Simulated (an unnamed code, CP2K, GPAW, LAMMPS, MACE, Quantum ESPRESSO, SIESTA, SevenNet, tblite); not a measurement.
# Running liquid 37SiO2-42B2O3-11CaO-11Na2O (mol %) at 2300 K (71 atoms) with GPAW

Aim: run liquid 37SiO2-42B2O3-11CaO-11Na2O (mol %) at 2300 K (71 atoms) in GPAW and see how near its forces come to a plane-wave reference.

Method: the method is named at each step, in GPAW 26.7.0.

## (1) The structure

The cell holds 71 atoms: 7 Si, 16 B, 2 Ca, 4 Na and 42 O. Cell: a = 9.484 Å, b = 9.484 Å, c = 9.484 Å, α = 90.0°, β = 90.0°, γ = 90.0°. 71 atoms (7 Si, 16 B, 2 Ca, 4 Na, 42 O) placed at random at 2.21 g/cm³, melted at 3000 K for 20 ps at fixed volume with the Buckingham and Coulomb pair potential of Guillot and Sator (Geochim. Cosmochim. Acta 71, 1249 (2007)) with the boron terms of Wang et al. (J. Non-Cryst. Solids 498, 294 (2018)). Snapshot at the end of a hold of 10 ps at 2300 K and zero pressure.

The yardstick, on the same geometry:

```
method                                           : Kohn-Sham DFT, PBE, PAW, plane waves (unnamed code); cutoff 420 eV, Γ point, fermi-dirac smearing of 0.05 eV; PAW set soft_2
r.m.s. force component                           : 1.897 eV/Å
longest force                                    : 7.751 eV/Å
pressure                                         : -5.149 GPa
gap (highest filled to lowest empty level) : 0.8699 eV
SCF cycles                                       : 11
time                                             : 4.7 s on 8 threads of Arm Neoverse V2, shared host
CPU time                                         : 29 s
```

## (2) PBE, LCAO dzp, h 0.18 Å

Method: Kohn-Sham DFT, PBE, PAW, atomic orbitals (dzp).

Contents of run.py:

```python
import numpy as np
from ase.io import read
from gpaw import GPAW, FermiDirac

atoms = read("structure.xyz")
atoms.calc = GPAW(
    mode="lcao",
    basis="dzp",
    h=0.18,
    xc="PBE",
    kpts={"size": (1, 1, 1), "gamma": True},
    occupations=FermiDirac(0.05),
    maxiter=200,
    symmetry={"point_group": False},
    txt="gpaw.txt",
)
energy = atoms.get_potential_energy(force_consistent=True)
forces = atoms.get_forces()
print(f"energy {energy:.6f} eV")
print("forces (eV/A)")
for i, (a, f) in enumerate(zip(atoms, forces)):
    print(f"{i:4d} {a.symbol:2s} {f[0]:10.5f} {f[1]:10.5f} {f[2]:10.5f}")
print(f"Fermi level {atoms.calc.get_fermi_level():.4f} eV")
for k in range(len(atoms.calc.get_ibz_k_points())):
    for s in range(atoms.calc.get_number_of_spins()):
        e = atoms.calc.get_eigenvalues(kpt=k, spin=s)
        n = np.searchsorted(e, atoms.calc.get_fermi_level())
        print(f"k {k} spin {s} levels about the Fermi level:", np.round(e[max(n - 6, 0):n], 4).tolist(), "|", np.round(e[n:n + 6], 4).tolist())
```

Contents of structure.xyz:

```xyz
71
Lattice="9.48399 0.00000 0.00000 0.00000 9.48399 0.00000 0.00000 0.00000 9.48399" Properties=species:S:1:pos:R:3 pbc="T T T"
Si 7.79205 1.60678 2.74818
Si 0.86200 7.86811 5.29558
Si 7.08198 6.64382 5.56672
Si 8.15405 2.47769 6.31757
Si 4.73536 0.34342 7.10872
Si 4.23963 6.54244 2.26876
Si 0.85849 4.81806 0.06165
B 7.78986 5.99938 8.51681
B 3.29426 6.74947 6.20234
B 1.34957 6.88661 1.89737
B 6.54073 3.80687 4.85732
B 3.80943 5.19315 8.87066
B 5.54975 2.90703 7.54869
B 6.01475 5.46022 0.95570
B 3.50557 1.74733 1.96423
B 0.23018 2.25691 8.99443
B 1.42127 0.42431 3.37848
B 4.28126 3.95691 3.35563
B 6.90425 2.83695 0.53916
B 5.45709 9.07220 1.68009
B 6.82326 9.23210 9.12341
B 6.37504 9.42898 4.75138
B 8.38024 9.21512 6.81235
Ca 0.06231 3.60155 2.53962
Ca 7.89352 7.25373 2.85478
Na 2.22826 3.77605 6.64401
Na 1.29931 1.42118 6.93650
Na 0.65013 8.14940 8.58055
Na 2.68131 9.02629 0.73482
O 4.53373 2.00169 7.46580
O 5.70329 0.69148 5.76807
O 7.87266 9.29763 8.19986
O 6.30382 4.03714 0.87765
O 3.61359 5.10466 2.90599
O 0.90326 5.51058 1.47334
O 4.07906 3.03023 2.25681
O 1.50435 8.86734 4.19667
O 8.11327 0.83943 6.04566
O 3.05005 6.45480 7.53996
O 6.90416 8.16847 5.13188
O 5.24711 3.74978 4.23991
O 6.48164 2.47599 8.67880
O 0.10641 1.18977 3.09358
O 3.21109 0.02229 6.71078
O 6.65634 9.04403 1.00748
O 9.06869 5.57146 8.69739
O 4.88928 8.14826 2.53896
O 5.71610 8.98912 8.19834
O 9.27743 6.80249 4.86083
O 9.45535 3.16054 5.54159
O 4.37952 7.25288 5.64089
O 7.65472 2.84150 3.72427
O 6.51702 3.34168 6.34621
O 2.68947 7.28503 2.12460
O 2.13143 6.92132 5.44134
O 7.81642 1.98775 1.07586
[... 11 atom lines left out ...]
O 7.31927 6.64107 7.39182
O 1.00028 1.16482 9.24442
O 0.04590 8.47224 6.46343
O 2.33354 1.25302 2.84501
```

Started as:

```bash
OMP_NUM_THREADS=1 python run.py > output.txt
```

What it wrote:

```text
energy -483.899043 eV
forces (eV/A)
   0 Si    1.89873   -3.74694    1.13442
   1 Si    3.87922   -2.73469   -2.48878
   2 Si    0.45389   -1.95953    5.76947
   3 Si    3.30091    1.73902    1.81145
   4 Si   -1.70239   -0.28651   -0.43163
   5 Si    1.60764   -1.10164   -0.67807
   6 Si    1.84848    3.91713   -4.47434
   7 B    -1.98053    0.91612    2.36981
   8 B    -0.00491    1.33346    2.68645
   9 B     0.93398   -0.06768   -0.77006
  10 B    -2.60891    2.09525   -1.17997
  11 B    -0.98640    1.90192   -0.60601
  12 B    -0.14303    1.05613    4.62881
  13 B     0.18798   -0.44127    0.25534
  14 B     2.34074   -0.43974    4.73332
  15 B    -0.06572   -2.89920   -2.00509
  16 B    -2.96220    1.91862   -0.77343
  17 B    -0.23874    0.91084   -4.14575
  18 B    -4.60337    3.98351   -4.97348
  19 B    -3.87980    0.96530    2.10815
  20 B    -2.58543   -0.89394   -5.15232
  21 B    -1.33748    2.07418    1.42329
  22 B    -0.00783    1.45298    2.77502
  23 Ca    1.14701    0.05620    1.89328
[...]
63 O    -1.27593   -1.47819    3.20944
  64 O    -0.91474    0.50597   -0.00941
  65 O     0.54835    0.49716    2.10997
  66 O     2.61330    1.06980   -2.91428
  67 O    -0.38648   -0.35877   -3.19864
  68 O    -0.80081   -0.05097   -1.03325
  69 O    -3.22922    3.64867    5.46438
  70 O     3.31409    1.74349   -2.29591
Fermi level 4.6433 eV
k 0 spin 0 levels about the Fermi level: [2.5909, 2.7285, 3.2358, 3.3785, 3.6755, 4.2648] | [5.0218, 5.5207, 5.7742, 5.885, 6.1406, 6.358]
```

gpaw.txt:

```text
Input parameters:
  mode=LCAO(),
  basis={'default': 'dzp'},
  h=0.18,
  kpts=MonkhorstPack(size=(1, 1, 1), gamma=True),
  maxiter=200,
  occupations=Occupations(name='fermi-dirac', width=0.05, fixmagmom=False),
  symmetry=Symmetry(point_group=False),
  xc=XC(name='PBE')
Unit cell  # Å
| periodic |        x |        y |        z |  lengths |    angles |
|----------|----------|----------|----------|----------|-----------|
|      yes | 9.483990 | 0.000000 | 0.000000 | 9.483990 | 90.000000 |
|      yes | 0.000000 | 9.483990 | 0.000000 | 9.483990 | 90.000000 |
|      yes | 0.000000 | 0.000000 | 9.483990 | 9.483990 | 90.000000 |
Number of symmetries: 1
Symmetry operations  # r_c * U_cc + t_c -> r_c
|   | kind |            matrix            |
|---|------|------------------------------|
| 0 |  E   |  1, 0, 0,  0, 1, 0,  0, 0, 1 |
BZ-sampling:
  Number of BZ points: 1
  Number of IBZ points: 1
  Monkhorst-Pack size: [1, 1, 1]
  Monkhorst-Pack shift: [0, 0, 0]
[... lines left out ...]
  Fermi-Dirac:
    width: 0.0500  # eV
FastPoissonSolver using
    Stencil: 6*3+1=19 point O(h^6) finite-difference Laplacian
xc functional:
  name: PBE with 2 nearest neighbor stencil
interpolation: tri-quintic # 5. degree polynomial
convergence criteria:
- Maximum [total energy] change in last 3 cyles: 0.0005 eV / valence electron
- Maximum integral of absolute [dens]ity change: 0.0001 electrons / valence electron
- Maximum integral of absolute [eigenst]ate change: 4e-08 eV^2 / valence electron
maximum number of iterations: 200
SCF iterations
|iter     |      energy | eigst |  dens |
|---------|-------------|-------|-------|
|iter:   1| -519.370682 |      c|       |
|iter:   2| -510.167758 |      c| -0.86 |
|iter:   3| -484.161887 |      c| -0.91 |
|iter:   4| -486.092366 |      c| -1.48 |
|iter:   5| -483.948338 |      c| -1.66 |
|iter:   6| -484.055510 |      c| -1.86 |
|iter:   7| -483.921412c|      c| -2.30 |
|iter:   8| -483.907049c|      c| -2.79 |
|iter:   9| -483.899048c|      c| -3.05 |
|iter:  10| -483.898745c|      c| -3.55 |
|iter:  11| -483.898630c|      c| -3.86 |
|iter:  12| -483.898602c|      c| -4.32c|
Converged in 12 steps
Energy contributions relative to reference atoms: (reference = -206328.219930)
Energy contributions:
  Kinetic:         376.447570
  Coulomb:        -356.742472
  Zero:              8.978984
  External:          0.000000
  Xc:             -512.582243
  Entropy:          -0.000883
  Spinorbit:         0.000000
  ----------------------------
  Free energy:    -483.899043
  Extrapolated:   -483.898602
dipole moment: (-56.999272, 22.254270, -8.590328)  # |e|*Ang
Fermi level: 4.643
Eigenvalues  # (at kpt = [0.000, 0.000, 0.000])
| band index |      eig [eV] | occ [0-2] |
|------------|---------------|-----------|
|          0 |       -38.474 |     2.000 |
|        ... |               |           |
|        180 |         2.417 |     2.000 |
|        181 |         2.438 |     2.000 |
[...]
|        195 |         6.682 |     0.000 |
|        ... |               |           |
|        229 |        10.026 |     0.000 |
Gap: 0.757 eV
Transition (v -> c):
  (s=0, k=0, n=187, [0.00, 0.00, 0.00]) -> (s=0, k=0, n=188, [0.00, 0.00, 0.00])
No difference between direct/indirect transitions
```

Hardware: 1 thread of Arm Neoverse V2, shared host.

Banners, paths, timers and routine set-up lines are dropped from the logs unmarked, and long logs keep their key lines alone; longer cuts are marked.

Numbers from this run, and their distance from the reference:

* r.m.s. force component: 2.001 eV/Å
* r.m.s. difference of force components: 303 meV/Å
* longest difference of force vectors: 1075 meV/Å
* force difference over r.m.s. force: 15.97 %
* slope of forces against the reference's: 1.044
* correlation of force components: 0.9893
* gap (highest filled to lowest empty level): 0.757 eV
* gap difference: -0.1129 eV

Length of the force difference by element (eV/Å):

```
element  atoms   mean   most
      B     16   0.27   0.57
     Ca      2   0.11   0.12
     Na      4  0.054  0.076
      O     42   0.57    1.1
     Si      7   0.51   0.86
```

Levels nearest the highest filled one (eV from it): -1.67, -1.54, -1.03, -0.89, -0.59, 0.00, 0.76, 1.26, 1.51, 1.62, 1.88, 2.09.

The surroundings of Ca24, one of the 2 Ca atoms, nearest first, numbered as they follow in the input and with coordinates relative to it.

```
atom      x      y      z  distance (Å)     Fx     Fy  Fz (eV/Å)
Ca24   0.00   0.00   0.00          0.00   1.15   0.06       1.89
 O64   0.42  -0.26  -2.25          2.30  -1.28  -1.48       3.21
 O35   0.84   1.91  -1.07          2.34  -0.07   1.62       4.73
 O52  -1.89  -0.76   1.18          2.36  -1.39   3.28       1.75
 O43   0.04  -2.41   0.55          2.47  -2.98   0.00      -0.68
 Si1  -1.75  -1.99   0.21          2.66   1.90  -3.75       1.13
 O56  -1.73  -1.61  -1.46          2.78   0.93  -1.13       3.20
 Si7   0.80   1.22  -2.48          2.87   1.85   3.92      -4.47
 O50  -0.09  -0.44   3.00          3.04  -0.54  -0.29      -0.20
```

Atoms are counted from 1 here, from 0 in the log.

Forces lie 16 % from the reference's.

## (3) PBE, LCAO szp(dzp), h 0.18 Å

Method: Kohn-Sham DFT, PBE, PAW, atomic orbitals (szp(dzp)).

run.py: that of step 2 with these lines changed.

```diff
@@ -7,3 +7,3 @@
     mode="lcao",
-    basis="dzp",
+    basis="szp(dzp)",
     h=0.18,
```

structure.xyz is that of step 2.

What it wrote:

```text
energy -454.024584 eV
forces (eV/A)
   0 Si    1.79148   -3.78467    1.29172
   1 Si    3.64338   -3.29481   -2.47110
   2 Si    0.14733   -1.74066    5.75796
   3 Si    3.79346    2.04633    1.99413
   4 Si   -2.31435   -0.64496   -0.61372
   5 Si    1.63578   -1.16909   -0.55411
   6 Si    2.21862    3.87676   -4.58757
   7 B    -2.46374    0.76603    2.30570
   8 B     0.63915    0.72439    3.02211
   9 B     0.85444   -0.07424   -0.60876
  10 B    -1.65871    1.33489   -1.27347
  11 B    -1.08401    2.59480   -0.81611
  12 B    -0.14634    2.18591    4.87147
  13 B    -0.08465   -0.54260    0.47425
  14 B     1.82956   -0.45744    4.11328
  15 B    -0.46713   -3.54911   -2.52131
  16 B    -3.62007    2.06708   -1.22923
  17 B    -0.79260    0.98451   -4.20584
  18 B    -4.70012    3.84909   -5.06246
  19 B    -4.23890    1.29831    2.35119
  20 B    -2.70198   -0.40922   -5.12896
  21 B    -1.41595    2.54406    1.04782
  22 B    -0.28776    1.10253    2.76212
  23 Ca    1.17801    0.05774    1.84311
[...]
63 O    -1.10730   -0.46039    4.16323
  64 O    -1.72434    1.27220   -0.03347
  65 O     0.66196    0.89443    2.84041
  66 O     2.93213    1.60759   -2.58525
  67 O    -0.61711    0.21524   -3.81850
  68 O    -0.24368   -0.90452   -0.93431
  69 O    -2.45927    3.19946    5.30499
  70 O     3.69889    2.08317   -2.40481
Fermi level 4.7233 eV
k 0 spin 0 levels about the Fermi level: [2.7089, 2.9157, 3.3683, 3.5315, 3.8229, 4.4461] | [5.0007, 5.2942, 5.6721, 5.8844, 6.0283, 6.3132]
```

gpaw.txt:

```text
Input parameters:
  mode=LCAO(),
  basis={'default': 'szp(dzp)'},
  h=0.18,
  kpts=MonkhorstPack(size=(1, 1, 1), gamma=True),
  maxiter=200,
  occupations=Occupations(name='fermi-dirac', width=0.05, fixmagmom=False),
  symmetry=Symmetry(point_group=False),
  xc=XC(name='PBE')
Unit cell  # Å
| periodic |        x |        y |        z |  lengths |    angles |
[... lines left out ...]
  Fermi-Dirac:
[... lines left out ...]
convergence criteria:
- Maximum [total energy] change in last 3 cyles: 0.0005 eV / valence electron
[... lines left out ...]
Converged in 14 steps
[... lines left out ...]
  Free energy:    -454.024584
  Extrapolated:   -454.022032
dipole moment: (-57.815475, 22.996954, -8.435849)  # |e|*Ang
Fermi level: 4.723
Eigenvalues  # (at kpt = [0.000, 0.000, 0.000])
| band index |      eig [eV] | occ [0-2] |
|------------|---------------|-----------|
|          0 |       -38.513 |     2.000 |
|        ... |               |           |
|        180 |         2.474 |     2.000 |
|        181 |         2.489 |     2.000 |
[...]
|        195 |         6.712 |     0.000 |
|        ... |               |           |
|        229 |        10.184 |     0.000 |
Gap: 0.555 eV
Transition (v -> c):
  (s=0, k=0, n=187, [0.00, 0.00, 0.00]) -> (s=0, k=0, n=188, [0.00, 0.00, 0.00])
No difference between direct/indirect transitions
```

Against the reference:

```yaml
r_m_s_force_component: 2.098 eV/Å
r_m_s_difference_of_force_components: 600.2 meV/Å
longest_difference_of_force_vectors: 2124 meV/Å
force_difference_over_r_m_s_force: 31.64 %
slope_of_forces_against_the_reference_s: 1.061
correlation_of_force_components: 0.9598
spacing_of_highest_filled_and_lowest_empty_level: 0.5546 eV
gap_difference: -0.3153 eV
```

This is a coarse setting, run to see what it loses.

Against the first run (16 %), the force difference from the reference is 32 %, with 657 basis functions against 971: the smaller basis costs accuracy.

## (4) PBE, LCAO dzp, h 0.25 Å

Method: Kohn-Sham DFT, PBE, PAW, atomic orbitals (dzp).

run.py: that of step 3 with these lines changed.

```diff
@@ -7,4 +7,4 @@
     mode="lcao",
-    basis="szp(dzp)",
-    h=0.18,
+    basis="dzp",
+    h=0.25,
     xc="PBE",
```

structure.xyz is that of step 3.

What it wrote:

```text
energy -449.932398 eV
forces (eV/A)
   0 Si    1.90398   -3.75383    1.13836
   1 Si    3.87167   -2.72428   -2.49695
   2 Si    0.43567   -1.97102    5.80101
   3 Si    3.29202    1.72873    1.80844
   4 Si   -1.71268   -0.31453   -0.39135
   5 Si    1.57409   -1.10650   -0.67953
   6 Si    1.86242    3.89764   -4.49708
   7 B    -1.93137    0.92179    2.26477
   8 B     0.00771    1.36027    2.70668
   9 B     0.95728   -0.12682   -0.79562
  10 B    -2.61025    2.01335   -1.23126
  11 B    -0.99154    1.94947   -0.57849
  12 B    -0.18728    1.09180    4.72810
  13 B     0.21141   -0.40978    0.28702
  14 B     2.24126   -0.35713    4.69466
  15 B    -0.00886   -2.81763   -2.06558
  16 B    -3.00118    1.95108   -0.71687
  17 B    -0.28267    0.94721   -4.06399
  18 B    -4.58704    4.11481   -4.99017
  19 B    -3.78531    0.86932    2.06747
  20 B    -2.50709   -0.89079   -5.18063
  21 B    -1.42452    2.10570    1.41675
  22 B     0.09719    1.50422    2.82691
  23 Ca    1.16015    0.07683    1.92710
[...]
63 O     0.77488    0.21730    2.05344
  64 O    -0.14006    2.02000    1.66756
  65 O     1.91280    1.50310    3.85292
  66 O     4.49154   -0.71004   -4.29543
  67 O     1.95154   -2.41552   -3.80264
  68 O     1.03963   -0.87019   -2.06075
  69 O    -4.70505    1.90537    5.80967
  70 O     4.76781    3.82236   -0.41586
Fermi level 4.6540 eV
k 0 spin 0 levels about the Fermi level: [2.6222, 2.7628, 3.2319, 3.3761, 3.6917, 4.2772] | [5.0307, 5.533, 5.7882, 5.8982, 6.1554, 6.371]
```

gpaw.txt:

```text
Input parameters:
  mode=LCAO(),
  basis={'default': 'dzp'},
  h=0.25,
  kpts=MonkhorstPack(size=(1, 1, 1), gamma=True),
  maxiter=200,
  occupations=Occupations(name='fermi-dirac', width=0.05, fixmagmom=False),
  symmetry=Symmetry(point_group=False),
  xc=XC(name='PBE')
Unit cell  # Å
| periodic |        x |        y |        z |  lengths |    angles |
[... lines left out ...]
  Fermi-Dirac:
[... lines left out ...]
convergence criteria:
- Maximum [total energy] change in last 3 cyles: 0.0005 eV / valence electron
[... lines left out ...]
Converged in 12 steps
[... lines left out ...]
  Free energy:    -449.932398
  Extrapolated:   -449.931942
dipole moment: (-57.308435, 22.501068, -8.682736)  # |e|*Ang
Fermi level: 4.654
Eigenvalues  # (at kpt = [0.000, 0.000, 0.000])
| band index |      eig [eV] | occ [0-2] |
|------------|---------------|-----------|
|          0 |       -38.472 |     2.000 |
|        ... |               |           |
|        180 |         2.427 |     2.000 |
|        181 |         2.466 |     2.000 |
[...]
|        195 |         6.697 |     0.000 |
|        ... |               |           |
|        229 |        10.040 |     0.000 |
Gap: 0.754 eV
Transition (v -> c):
  (s=0, k=0, n=187, [0.00, 0.00, 0.00]) -> (s=0, k=0, n=188, [0.00, 0.00, 0.00])
No difference between direct/indirect transitions
```

Against the reference:

| Item | Value |
| --- | --- |
| r.m.s. force component | 2.374 eV/Å |
| r.m.s. difference of force components | 1186 meV/Å |
| longest difference of force vectors | 3511 meV/Å |
| force difference over r.m.s. force | 62.54 % |
| slope of forces against the reference's | 1.088 |
| correlation of force components | 0.8699 |
| gap (highest filled to lowest empty level) | 0.7535 eV |
| gap difference | -0.1164 eV |
| energy less the same-level run's | 478.4 meV/atom |
| r.m.s. force difference from the same-level run | 1093 meV/Å |

This is a coarse setting, run to see what it loses.

Against the first run (16 %), the force difference from the reference is 63 %: the grid matters here.

The difference per atom is largest on O (2.6 eV/Å on average, against 0.53 on Si). The forces add up to 20 eV/Å instead of zero, usually a sign of too coarse a grid.

(Part 1 of 2 ends here.)

[Also dropped from logs without a mark: logging warnings of Python, and SIESTA's first energy breakdown and zero terms.]

[Logs are printed without paths, hosts, clocks, repeated set-up lines and the standing remarks that a program may print on its own settings, such as how far it seeks lower states.]

[Hosts, paths, dates, database ids (printed as entryN), source tags and the programs' standing remarks are cut or masked in the printed files.]

[This study's Quantum ESPRESSO runs used version 7.5.]
